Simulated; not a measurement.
# The complex V_Ga-H2 in GaAs (F-43m) at charge 0, part 2 of 2

One charge state (0) of a complex in GaAs (F-43m), run in a cell of 64 host atoms with 1 Ga taken out and 2 H put in.

Plane-wave PAW DFT, PBE; relaxation and single points of a defect supercell.

So far. Step 2 (Geometry, PBE): Neighbours of the added atoms: H64: As8 1.51, H65 2.07, As46 2.94 Å; H65: As31 1.51, H64 2.07, As53 2.94 Å.

## 3. Levels and charges at this geometry

Level of this step: plane-wave PAW DFT, PBE; single point of a neutral defect supercell on the structure relaxed with PBE.

Defect states can disperse in a cell of this size, so the energy is taken again at a 2×2×2 shifted mesh, on the relaxed structure. This run also reports how far each state near the gap is spread, and the spin density at the nuclei.

The sampling is now a 2×2×2 shifted mesh.

q0_M1.point/input.yaml

```yaml
crystal:
  checkpoint: "../q0_M1.relax_smeared.run"
  host: checkpoint
basis:
  ecutwfc: 420
  xc_grid: 2
hamiltonian:
  xc: pbe
kpoints:
  mp_grid: { grid: [2, 2, 2], shift: [0.5, 0.5, 0.5] }
magnetization:
  spin_polarized: true
  initial_magnetization: 1
  spin_locking: { lock_magnetization: hard }
scf:
  occupations: { method: fermi_dirac, width: 0.01 }
  max_iter: 80
output:
  forces: true
  eigenvalues: true
  charged_corrections:
    epsilon: 15.8
    static_epsilon: 18.01
    defect_position: [0.5, 0.5, 0.5]
  eigenstates: { localisation: true }
  populations: true
  efg: {}
checkpoint:
  read: "../q0_M1.relax_smeared.run"
  write: "../q0_M1.point.run"
  compress: false
  write_wavefunctions: false
  write_every: 100000
```

Run with:

```
$ dft run input.yaml --threads 4 --pin off --max-ram 14131MiB --backend cpu --events-out ev --progress --plain --runs-dir out
```

Numbers of over 12 decimals in the logs are rounded to 6 here.

The log of the run:

```text
[...]
crystal.checkpoint: the structure is that of <dir>, a `relax` run, at its step 6: its result, under pbe at a charge of 0 e; 65 atoms read, 0 with a starting moment; crystal.structure_sha256 for this input is
[...]
Crystal: 65 atoms, lattice volume = 1515.719 Å³
Basis set: ecut = 420 eV, 29423 PW (Γ), exchange–correlation on 160×160×160 points (8 copies of the dense FFT grid, shifted against one another)
Bands: 532, of which v1, the nominal top of the filled ones, is band 443 counted from 1 (442 counted from 0)
Symmetry: 1 space group operations
[...]
k-points: 4 of 8 (time reversal used)
[...]
Starting moments: Σ|m| = 1 μB on 65 of 65 sites; this step starts from the density that it was given
[...]
SCF iter   9: F=-272721.877375 eV  HF=-272721.877375 eV  |F-HF|=3.08e-8  |Δ(HF+E_count)|=   2.82e-8  Δρ=7.08e-7 (↑6.32e-7 ↓7.08e-7)  dr2=2.70e-8  dr2_m=5.16e-10  M=1.000 μB ∫|m|=1.055 μB  ethr=1.13e-11  ⟨swp⟩=3.0  Hψ=11368  notcnv=0
SCF 1 converged in 9 iterations: F = -272721.877375 eV  dr2 = 2.70e-8
[...]
SCF converged after 9 iterations
Stability checked in part: among states of this total moment the steps that led to this state did not find it unstable. No probe was made; neither looks for a lower state of another moment (fixed_total_moment; see scf.lower_state_search)
Magnetization: 1.0000 μB (443.0000 up, 442.0000 down)
Absolute magnetization: 1.0486 μB (∫|ρ↑−ρ↓|, with the PAW one-centre terms)
[...]
Per-site moments (μB) at R_I (Å): [(0.00116056, 1.024365), (0.000786606, 1.021715), (0.00156107, 1.023479), [... 62 left out ...]
Free energy (F): -272721.877375 eV
[...]
Internal energy: -272721.876986 eV  (E = F + TS)
E sigma→0 (E₀):  -272721.877181 eV
Entropy (-TS):   -0.000389 eV (-0.006 meV/atom)
Fermi energy:    7.311545 (↑ 7.887987, ↓ 7.230344) eV
[...]
--- Forces (eV/Å), atoms counted from 1 ---
  atom   1  Ga     0.03173679     0.00028608     0.00036624
  atom   2  Ga     0.04836294     0.00632044    -0.00537523
  [... 5 atoms left out ...]
  atom   8  As    -0.04369002    -0.00955300     0.00787258
  [... 22 atoms left out ...]
  atom  31  As    -0.04296045     0.00907895    -0.00754019
  [... 10 atoms left out ...]
  atom  42  Ga     0.05660723    -0.00772175    -0.00773662
  [... 1 atom left out ...]
  atom  44  Ga     0.03264250     0.00777898     0.00777584
  [... 1 atom left out ...]
  atom  46  As    -0.04056991    -0.08251715    -0.08307199
  [... 6 atoms left out ...]
  atom  53  As    -0.04027460     0.08401062     0.08284293
  [... 4 atoms left out ...]
  atom  58  Ga     0.03129454     0.00607561     0.00878551
  atom  59  Ga     0.03142432    -0.00786518    -0.00658572
  [... 4 atoms left out ...]
  atom  64  H      0.13069405     0.11711511    -0.11824908
  atom  65  H      0.12971483    -0.11794131     0.11882334
  max |Σ_I F_I| component: 4.60e-5 eV/Å
--- PAW observables at the nuclei: V_zz in 10²¹ V/m², potentials from the cell's mean, atoms counted from 1 ---
  [... 14 lines on atoms farther from the defect left out ...]
  atom   8  As V_zz =    +3.353953   η = 0.4068   by run symmetry: allowed
            electrostatic potential = -4513.552497 V   contact ρ = 235492.129214 e/Å³   contact ρ_s (e/Å³): all electrons -0.026524, valence -0.039726
  [... 44 lines on atoms farther from the defect left out ...]
  atom  31  As V_zz =    +3.355408   η = 0.4105   by run symmetry: allowed
[...]
atom  42  Ga V_zz =    -2.419519   η = 0.0065   by run symmetry: allowed
[...]
atom  44  Ga V_zz =    -3.436287   η = 0.1455   by run symmetry: allowed
[...]
atom  46  As V_zz =    -4.291708   η = 0.7726   by run symmetry: allowed
[...]
atom  53  As V_zz =    -4.286537   η = 0.7736   by run symmetry: allowed
[...]
atom  58  Ga V_zz =    -3.423799   η = 0.1465   by run symmetry: allowed
[...]
atom  59  Ga V_zz =    -3.430886   η = 0.1466   by run symmetry: allowed
[...]
atom  64  H  V_zz =    +1.382295   η = 0.0194   by run symmetry: allowed
[...]
atom  65  H  V_zz =    +1.381925   η = 0.0196   by run symmetry: allowed
[...]
--- Band table (eV; the first three rows and the last of 8) ---
[...]
[... further k-points left out ...]
--- Löwdin populations: 65 sites ---
  site symbol       q [e]    m [muB]
     0     Ga     12.9438     0.0005
     1     Ga     12.9445     0.0002
  [... 5 atoms left out ...]
     7     As     14.9255     0.0154
  [... 22 atoms left out ...]
    30     As     14.9255     0.0154
  [... 10 atoms left out ...]
    41     Ga     12.9513     0.0122
  [... 1 atom left out ...]
    43     Ga     12.9490    -0.0011
  [... 1 atom left out ...]
    45     As     15.0969     0.1709
  [... 6 atoms left out ...]
    52     As     15.0969     0.1713
  [... 4 atoms left out ...]
    57     Ga     12.9490    -0.0010
    58     Ga     12.9490    -0.0011
  [... 4 atoms left out ...]
    63      H      0.9686    -0.0002
    64      H      0.9686    -0.0002
  spilling = 0.001510 (of n_electrons = 885.000000)
```

The job ended after 8.7 min (4 threads of Arm Neoverse V2, shared host; peak memory 9 GiB; 35 min of CPU time).

Under PBE at a 2×2×2 shifted mesh the largest force component on this structure is 0.13 eV/Å, so it isn't at rest in these settings.

From eigenstates.tsv, first k-point; energies on the run's zero. The participation number counts the atoms that a state is spread over, of 65; bands count from 0.

```tsv
spin	band	energy (eV)	occupation	participation	largest share on	share
down	436	6.526	1.00	33.2	As46	0.08
down	437	6.613	1.00	38.5	As13	0.06
down	438	6.756	1.00	47.3	As40	0.04
down	439	6.760	1.00	44.1	As53	0.06
down	440	7.010	1.00	40.3	As53	0.06
down	441	7.180	0.99	51.6	As53	0.03
down	442	7.452	0.00	15.8	As53	0.16
down	443	8.446	0.00	60.5	Ga34	0.02
down	444	8.821	0.00	59.1	Ga26	0.03
down	445	9.163	0.00	53.6	Ga25	0.03
down	446	9.191	0.00	61.9	Ga57	0.02
up	437	6.582	1.00	38.5	As13	0.06
up	438	6.720	1.00	47.8	As46	0.05
up	439	6.736	1.00	47.2	As40	0.04
up	440	6.955	1.00	34.9	As53	0.08
up	441	7.157	1.00	51.8	As53	0.03
up	442	7.342	1.00	22.0	As53	0.12
up	443	8.440	0.00	60.7	Ga34	0.02
up	444	8.810	0.00	59.4	Ga26	0.03
up	445	9.157	0.00	53.8	Ga25	0.03
up	446	9.183	0.00	62.1	Ga57	0.02
up	447	9.206	0.00	59.9	Ga4	0.03
```

Valence electrons by atom (Löwdin), nearest atoms first, with the excess over far atoms of the same element, which can also hold differences between inequivalent host sites (the log counts sites from 0):

```tsv
atom	distance from the centre (Å)	electrons	excess
H65	1.23	0.969	-
H64	1.24	0.969	-
As46	2.30	15.097	0.085
As53	2.31	15.097	0.085
As31	2.75	14.926	-0.087
As8	2.75	14.926	-0.087
Ga58	3.99	12.949	0.005
Ga42	3.99	12.951	0.007
```

The largest moments in the atoms' spheres: As53 0.08, As46 0.08, As54 0.02, As45 0.02, As55 0.02, As56 0.02 μB.

Isotropic hyperfine couplings from the contact spin densities (Fermi contact term with core polarisation, no dipolar part), the largest:

```tsv
atom	isotope	distance from the centre (Å)	contact spin density (e/Å³)	A (MHz)
As53	75As	2.31	1.03	117.0
As46	75As	2.30	1.03	117.0
Ga59	69Ga	3.99	-0.138	-21.9
Ga44	69Ga	3.99	-0.137	-21.9
Ga51	69Ga	4.00	-0.137	-21.9
Ga58	69Ga	3.99	-0.137	-21.9
Ga33	69Ga	8.12	-0.0936	-14.9
Ga35	69Ga	7.04	-0.0890	-14.2
Ga52	69Ga	7.04	-0.0890	-14.2
Ga43	69Ga	7.04	-0.0890	-14.2
```

From the caveats of place-levels on the PBE run of this state at a 2×2×2 shifted mesh, each cut to its opening words:

- charge 0 (1 μB): its displacements don't fall off away from the defect: farther atoms stand 0.024 Å off the host's places
- charge 0 (1 μB): its moments are held at its close (magnetization.spin_locking), by a field of 0.031 eV a Bohr magneton, and its energy and levels are of the state that this [...]

## 4. What came out

- charge: 0
- total moment: 1.00 μB, locked in the input
- energy gained in the first finished relaxation of this state as set up: 1.26 eV, from the start as set up
- largest displacement from the places given at the start: 0.31 Å
- atoms nearest to the centre: H 1.23, H 1.24, As 2.30, As 2.31, As 2.75, As 2.75 Å
- states at the filling edge: highest filled above lowest empty

At charge 0 the cell relaxes by 1.26 eV from its start (a figure that depends in part on that start) in its first finished relaxation; after the last one (PBE) atoms stand up to 0.31 Å from the places given at the start. place-levels (PBE) holds charge 0 at 1 μB, and puts (0/−1) at 0.03 eV above the valence top, with a gap of 0.17 eV. The energy fell by 1.263 eV from the randomly displaced start; against the sites as typed, H65 ends farthest off, by 0.31 Å, once the mean shift is taken out. Under PBE at a 2×2×2 shifted mesh, the highest filled level lies above the lowest empty one, over k-points or spin channels, under a smearing of 0.01 eV. Under PBE the spin or a carrier reads as spread out; as far as it is, those hyperfine couplings shrink as the cell grows and aren't those of a centre alone. What this leaves open: PBE makes the gap too small and tends to spread out bound carriers; force components of up to 0.13 eV/Å remain in a run at the final settings.

[Logs are printed without paths, hosts, clocks, repeated set-up lines and the standing remarks that a program may print on its own settings, such as how far it seeks lower states.]

[Hosts, paths, dates, database ids (printed as entryN), source tags and the programs' standing remarks are cut or masked in the printed files.]

[A defect's name tells the site on which it was built; relaxed atoms can leave that site.]

[For some hosts the program warned that the k-mesh of the response run may be too coarse for force constants and the static dielectric constant; such warnings are not shown here.]
